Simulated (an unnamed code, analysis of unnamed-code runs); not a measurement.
# V_O in SiO2 (P3_121), charge +1, part 2 of 2

One charge state (+1) of a vacancy in SiO2 (P3_121), run in a cell of 72 host atoms with 1 O taken out.

unnamed code; plane-wave PAW DFT, PBE; relaxation and single points of a defect supercell at fixed charge in a uniform background.

So far: The structure; Geometry, PBE.

## (3) Levels and charges at this geometry

Level of this step: plane-wave PAW DFT, PBE; single point of a charged defect supercell on the structure relaxed with PBE; PAW set soft_1 (unnamed code).

This run also reports how far each state near the gap is spread, and the spin density at the nuclei.

Input file qp1_M1.point/input.yaml:

```yaml
crystal:
  checkpoint: "../qp1_M1.relax_smeared.run"
  host: checkpoint
total_charge: 1
basis:
  ecutwfc: 420
  xc_grid: 2
hamiltonian:
  xc: pbe
  pseudopotentials: { kind: paw, paw: { folder: soft_1 } }
kpoints:
  mp_grid: { grid: [1, 1, 1] }
magnetization:
  spin_polarized: true
  initial_magnetization: 1
  spin_locking: { lock_magnetization: hard }
scf:
  occupations: { method: fermi_dirac, width: 0.01 }
  max_iter: 60
output:
  forces: true
  eigenvalues: true
  charged_corrections:
    epsilon: [2.49, 2.49, 2.52]
    static_epsilon: [4.64, 4.64, 4.86]
    defect_position: [0.292776, 0.420713, 0.563902]
  eigenstates: { localisation: true }
  populations: true
  efg: {}
checkpoint:
  read: "../qp1_M1.relax_smeared.run"
  write: "../qp1_M1.point.run"
  compress: false
  write_wavefunctions: false
  write_every: 100000
```

Launch:

```sh
dft run input.yaml --threads 4 --pin off --max-ram 11304MiB --backend cpu --events-out ev --progress --plain --runs-dir out
```

Numbers of over 12 decimals in the logs are rounded to 6 here.

What it wrote:

```text
[...]
crystal.checkpoint: the structure is that of <dir>, a `relax` run, at its step 12: its result, under pbe at a charge of 1 e; 71 atoms read, 0 with a starting moment; crystal.structure_sha256 for this input is
[...]
Crystal: 71 atoms, lattice volume = 962.188 Å³
Basis set: ecut = 420 eV, 18793 PW (Γ), exchange–correlation on 144×144×150 points (8 copies of the dense FFT grid, shifted against one another)
Bands: 260, of which v1, the nominal top of the filled ones, is band 189 counted from 1 (188 counted from 0)
Symmetry: 1 space group operations
[...]
k-points: 1
[...]
Stability of the state it starts from, as read at its close in the collinear treatment: not read negative (Ritz values of 1 − χ₀K, real part plus size of imaginary part, from 1.0 to 1.4, by its mixing steps under no symmetry); [...]
Starting moments: Σ|m| = 1 μB on 71 of 71 sites; this step starts from the density that it was given
[...]
SCF iter   1: F=—  HF=-42010.604386 eV  |F-HF|=—  |Δ(HF+E_count)|=         —  Δρ=1.37e-6 (↑1.37e-6 ↓1.37e-6)  dr2=4.89e-8  dr2_m=1.38e-10  M=1.000 μB ∫|m|=1.040 μB  β_m=0.30  ethr=4.09e-11  ⟨swp⟩=4.5  Hψ=1243  notcnv=0
[...]
SCF iter   2: F=-42010.604386 eV  HF=-42010.604386 eV  |F-HF|=3.11e-9  |Δ(HF+E_count)|=   4.79e-9  Δρ=6.99e-7 (↑6.99e-7 ↓6.79e-7)  dr2=1.19e-8  dr2_m=7.04e-11  M=1.000 μB ∫|m|=1.040 μB  ethr=1.30e-11  ⟨swp⟩=3.0  Hψ=1187  notcnv=0
SCF 1 converged in 2 iterations: F = -42010.604386 eV  dr2 = 1.19e-8
[...]
SCF converged after 2 iterations
[...]
Magnetization: 1.0000 μB (189.0000 up, 188.0000 down)
Absolute magnetization: 1.0435 μB (∫|ρ↑−ρ↓|, with the PAW one-centre terms)
[...]
Per-site moments (μB) at R_I (Å): [(-4.616684470599769e-6, 0.669603), (0.000461342, 0.665011), (4.184278785588722e-5, 0.669826), [... 68 left out ...]
Free energy (F): -42010.604386 eV
[...]
Internal energy: -42010.604386 eV  (E = F + TS)
E sigma→0 (E₀):  -42010.604386 eV
Fermi energy:    3.203326 (↑ 4.703472, ↓ 2.920156) eV
[...]
--- Forces (eV/Å), atoms counted from 1 ---
  atom   1  Si     0.00005659    -0.00042694     0.00191369
  atom   2  Si    -0.00141964     0.00291266     0.00093993
  [... 1 atom left out ...]
  atom   4  O      0.00351014    -0.00179718     0.00496975
  [... 4 atoms left out ...]
  atom   9  O     -0.00597470    -0.00592438     0.00183445
  atom  10  Si     0.00098582     0.00075833    -0.00360981
  [... 3 atoms left out ...]
  atom  14  O     -0.00186861     0.00002759     0.00105315
  atom  15  O      0.00023048     0.00396433    -0.00233930
  [... 9 atoms left out ...]
  atom  25  O      0.00050147     0.00072829    -0.00031940
  [... 1 atom left out ...]
  atom  27  Si     0.00107618    -0.00161335     0.00132903
  [... 1 atom left out ...]
  atom  29  Si    -0.00054257     0.00124285    -0.00297264
  [... 3 atoms left out ...]
  atom  33  O      0.00010497     0.00285680     0.00221407
  atom  34  O      0.00143165     0.00176779     0.00190821
  [... 37 atoms left out ...]
  max |Σ_I F_I| component: 1.93e-5 eV/Å
--- PAW observables at the nuclei: V_zz in 10²¹ V/m², potentials from the cell's mean, atoms counted from 1 ---
  [... 6 lines on atoms farther from the defect left out ...]
  atom   4  O  V_zz =   +10.281540   η = 0.3799   by run symmetry: allowed
            electrostatic potential = -617.911583 V   contact ρ = 2157.417726 e/Å³   contact ρ_s (e/Å³): all electrons +0.370537, valence +0.451428
  [... 8 lines on atoms farther from the defect left out ...]
  atom   9  O  V_zz =   +10.375686   η = 0.3774   by run symmetry: allowed
[...]
atom  10  Si V_zz =    +5.500032   η = 0.1093   by run symmetry: allowed
[...]
atom  14  O  V_zz =    +9.750996   η = 0.1043   by run symmetry: allowed
[...]
atom  15  O  V_zz =   +10.471377   η = 0.1824   by run symmetry: allowed
[...]
atom  25  O  V_zz =    +9.822883   η = 0.1743   by run symmetry: allowed
[...]
atom  27  Si V_zz =    +1.980941   η = 0.7520   by run symmetry: allowed
[...]
atom  29  Si V_zz =    +5.684625   η = 0.2255   by run symmetry: allowed
[...]
atom  33  O  V_zz =   +10.453105   η = 0.2406   by run symmetry: allowed
[...]
atom  34  O  V_zz =   +10.332390   η = 0.1618   by run symmetry: allowed
[...]
F Makov-Payne    = n/a  (the rows are of the electrons' constant alone; dft place-levels tells what screens the charge)
[...]
--- Band table (eV) ---
[...]
--- Löwdin populations: 71 sites ---
  site symbol       q [e]    m [muB]
     0     Si      2.2640     0.0000
     1     Si      2.2566     0.0024
  [... 1 atom left out ...]
     3      O      6.7157     0.0655
  [... 4 atoms left out ...]
     8      O      6.7257     0.0256
     9     Si      2.4690     0.3173
  [... 3 atoms left out ...]
    13      O      6.7135     0.0664
    14      O      6.7222     0.0426
  [... 9 atoms left out ...]
    24      O      6.7546     0.0004
  [... 1 atom left out ...]
    26     Si      2.2575     0.0048
  [... 1 atom left out ...]
    28     Si      2.4562     0.2805
  [... 3 atoms left out ...]
    32      O      6.7198     0.0439
    33      O      6.7193     0.0319
  [... 37 atoms left out ...]
  spilling = 0.013698 (of n_electrons = 377.000000)
```

The job ended after 16 s (4 threads of Arm Neoverse V1, shared host; peak memory 1.5 GiB; 62 s of CPU time).

States next to the filling edge at the first k-point, on the run's own zero (eigenstates.tsv). The participation number counts the atoms that a state is spread over, of 71; bands count from 0.

```csv
spin,band,energy (eV),occupation,participation,largest share on,share
down,182,1.781,1.00,21.2,O61,0.11
down,183,1.809,1.00,24.3,O30,0.09
down,184,1.841,1.00,20.1,O40,0.12
down,185,1.911,1.00,32.9,O71,0.06
down,186,1.922,1.00,31.2,O50,0.06
down,187,1.939,1.00,25.9,O24,0.08
down,188,3.899,0.00,5.4,Si10,0.29
down,189,7.732,0.00,14.3,Si10,0.20
down,190,7.767,0.00,22.2,Si29,0.16
down,191,9.286,0.00,36.8,Si29,0.07
down,192,9.470,0.00,42.7,Si10,0.05
up,183,1.806,1.00,23.6,O30,0.09
up,184,1.840,1.00,20.1,O40,0.12
up,185,1.908,1.00,33.2,O71,0.06
up,186,1.919,1.00,29.6,O50,0.07
up,187,1.938,1.00,25.8,O24,0.08
up,188,2.508,1.00,6.7,Si10,0.26
up,189,6.899,0.00,5.0,Si29,0.31
up,190,7.714,0.00,68.4,O30,0.02
up,191,9.069,0.00,20.4,Si29,0.12
up,192,9.192,0.00,14.2,Si10,0.16
up,193,9.501,0.00,42.3,Si29,0.07
```

Under PBE at the zone centre alone, the highest filled state is spin up, spread over 7 of 71 atoms, and the lowest empty one, 1.39 eV above it, is spin down, spread over 5 of 71 atoms.

Löwdin populations of the atoms near the centre, and their excess over far atoms of the same element, which can also hold differences between inequivalent host sites (the log counts sites from 0):

```csv
atom,distance from the centre (Å),electrons,excess
Si29,1.59,2.456,0.193
Si10,1.66,2.469,0.206
O33,2.32,6.720,-0.032
O4,2.49,6.716,-0.036
O9,2.50,6.726,-0.026
O14,2.58,6.713,-0.038
O34,2.59,6.719,-0.032
O15,2.71,6.722,-0.029
```

The largest moments in the atoms' spheres: O14 0.05, O4 0.05, O33 0.03, O15 0.03, Si10 0.03, Si29 0.03 μB.

Contact couplings A = (2/3) μ0 ge μB gN μN ρs / (2S h), for each element's most abundant magnetic isotope:

```csv
atom,isotope,distance from the centre (Å),contact spin density (e/Å³),A (MHz)
Si10,29Si,1.66,2.46,-323.6
Si29,29Si,1.59,2.06,-271.4
O15,17O,2.71,0.541,-48.6
O9,17O,2.50,0.488,-43.8
O14,17O,2.58,0.447,-40.2
O33,17O,2.32,0.409,-36.7
O34,17O,2.59,0.399,-35.8
O4,17O,2.49,0.371,-33.3
Si37,29Si,4.16,0.111,-14.7
Si12,29Si,4.24,0.111,-14.7
```

From the caveats of place-levels on the PBE run of this state at the zone centre alone, each cut to its opening words:

- charge +1 (1 μB): its only k-point is the zone centre, where a defect's energies can be off by tenths of an eV or more
- charge +1 (1 μB): its displacements don't fall off away from the defect: farther atoms stand 0.039 Å off the host's places

## (4) Outcome

| Quantity | Value |
| --- | --- |
| charge | +1 |
| total moment | 1.00 μB, locked in the input |
| energy gained in the first finished relaxation of this state as set up | 3.38 eV, from the randomly displaced start |
| largest displacement from the ideal sites | 0.40 Å |
| atoms nearest to the centre | Si 1.59, Si 1.66, O 2.32, O 2.49, O 2.50, O 2.58, O 2.59 Å |
| highest filled state at the first k-point | spin up, spread over 7 of 71 atoms |
| lowest empty state at the first k-point | 1.39 eV above it, spin down, spread over 5 of 71 atoms |
| largest contact hyperfine coupling | -324 MHz (29Si, Si10) |

In words: At charge +1 the cell relaxes by 3.38 eV from its start (a figure that depends in part on that start) in its first finished relaxation; after the last one (PBE) atoms stand up to 0.40 Å from the ideal sites; at the first k-point the highest filled state is spread over 7 of 71 atoms and the lowest empty one lies 1.39 eV above it. place-levels (PBE) holds charge +1 at 1 μB, and puts (+2/+1) at 2.39 eV (no change of the lowest state) and (+1/0) at 0.41 eV (no change of the lowest state) above the valence top, with a gap of 5.68 eV. The energy fell by 3.382 eV from the randomly displaced start; against the sites as typed, O33 ends farthest off, by 0.40 Å, once the mean shift is taken out. Against a neutral run at the same places, place-levels reads the difference in charge as narrow (1.09 Å where it is widest against the cell, wide from 1.51 Å); the carrier so read can be that of either run. What this leaves open: sampling at the zone centre alone can move energies of charged and open-shell states by tenths of an eV or more in cells of this size; PBE makes the gap too small and tends to spread out bound carriers.

[Logs are printed without paths, hosts, clocks, repeated set-up lines and the standing remarks that a program may print on its own settings, such as how far it seeks lower states.]

[Hosts, paths, dates, database ids (printed as entryN), source tags and the programs' standing remarks are cut or masked in the printed files.]

[A defect's name tells the site on which it was built; relaxed atoms can leave that site.]

[For some hosts the program warned that the k-mesh of the response run may be too coarse for force constants and the static dielectric constant; such warnings are not shown here.]
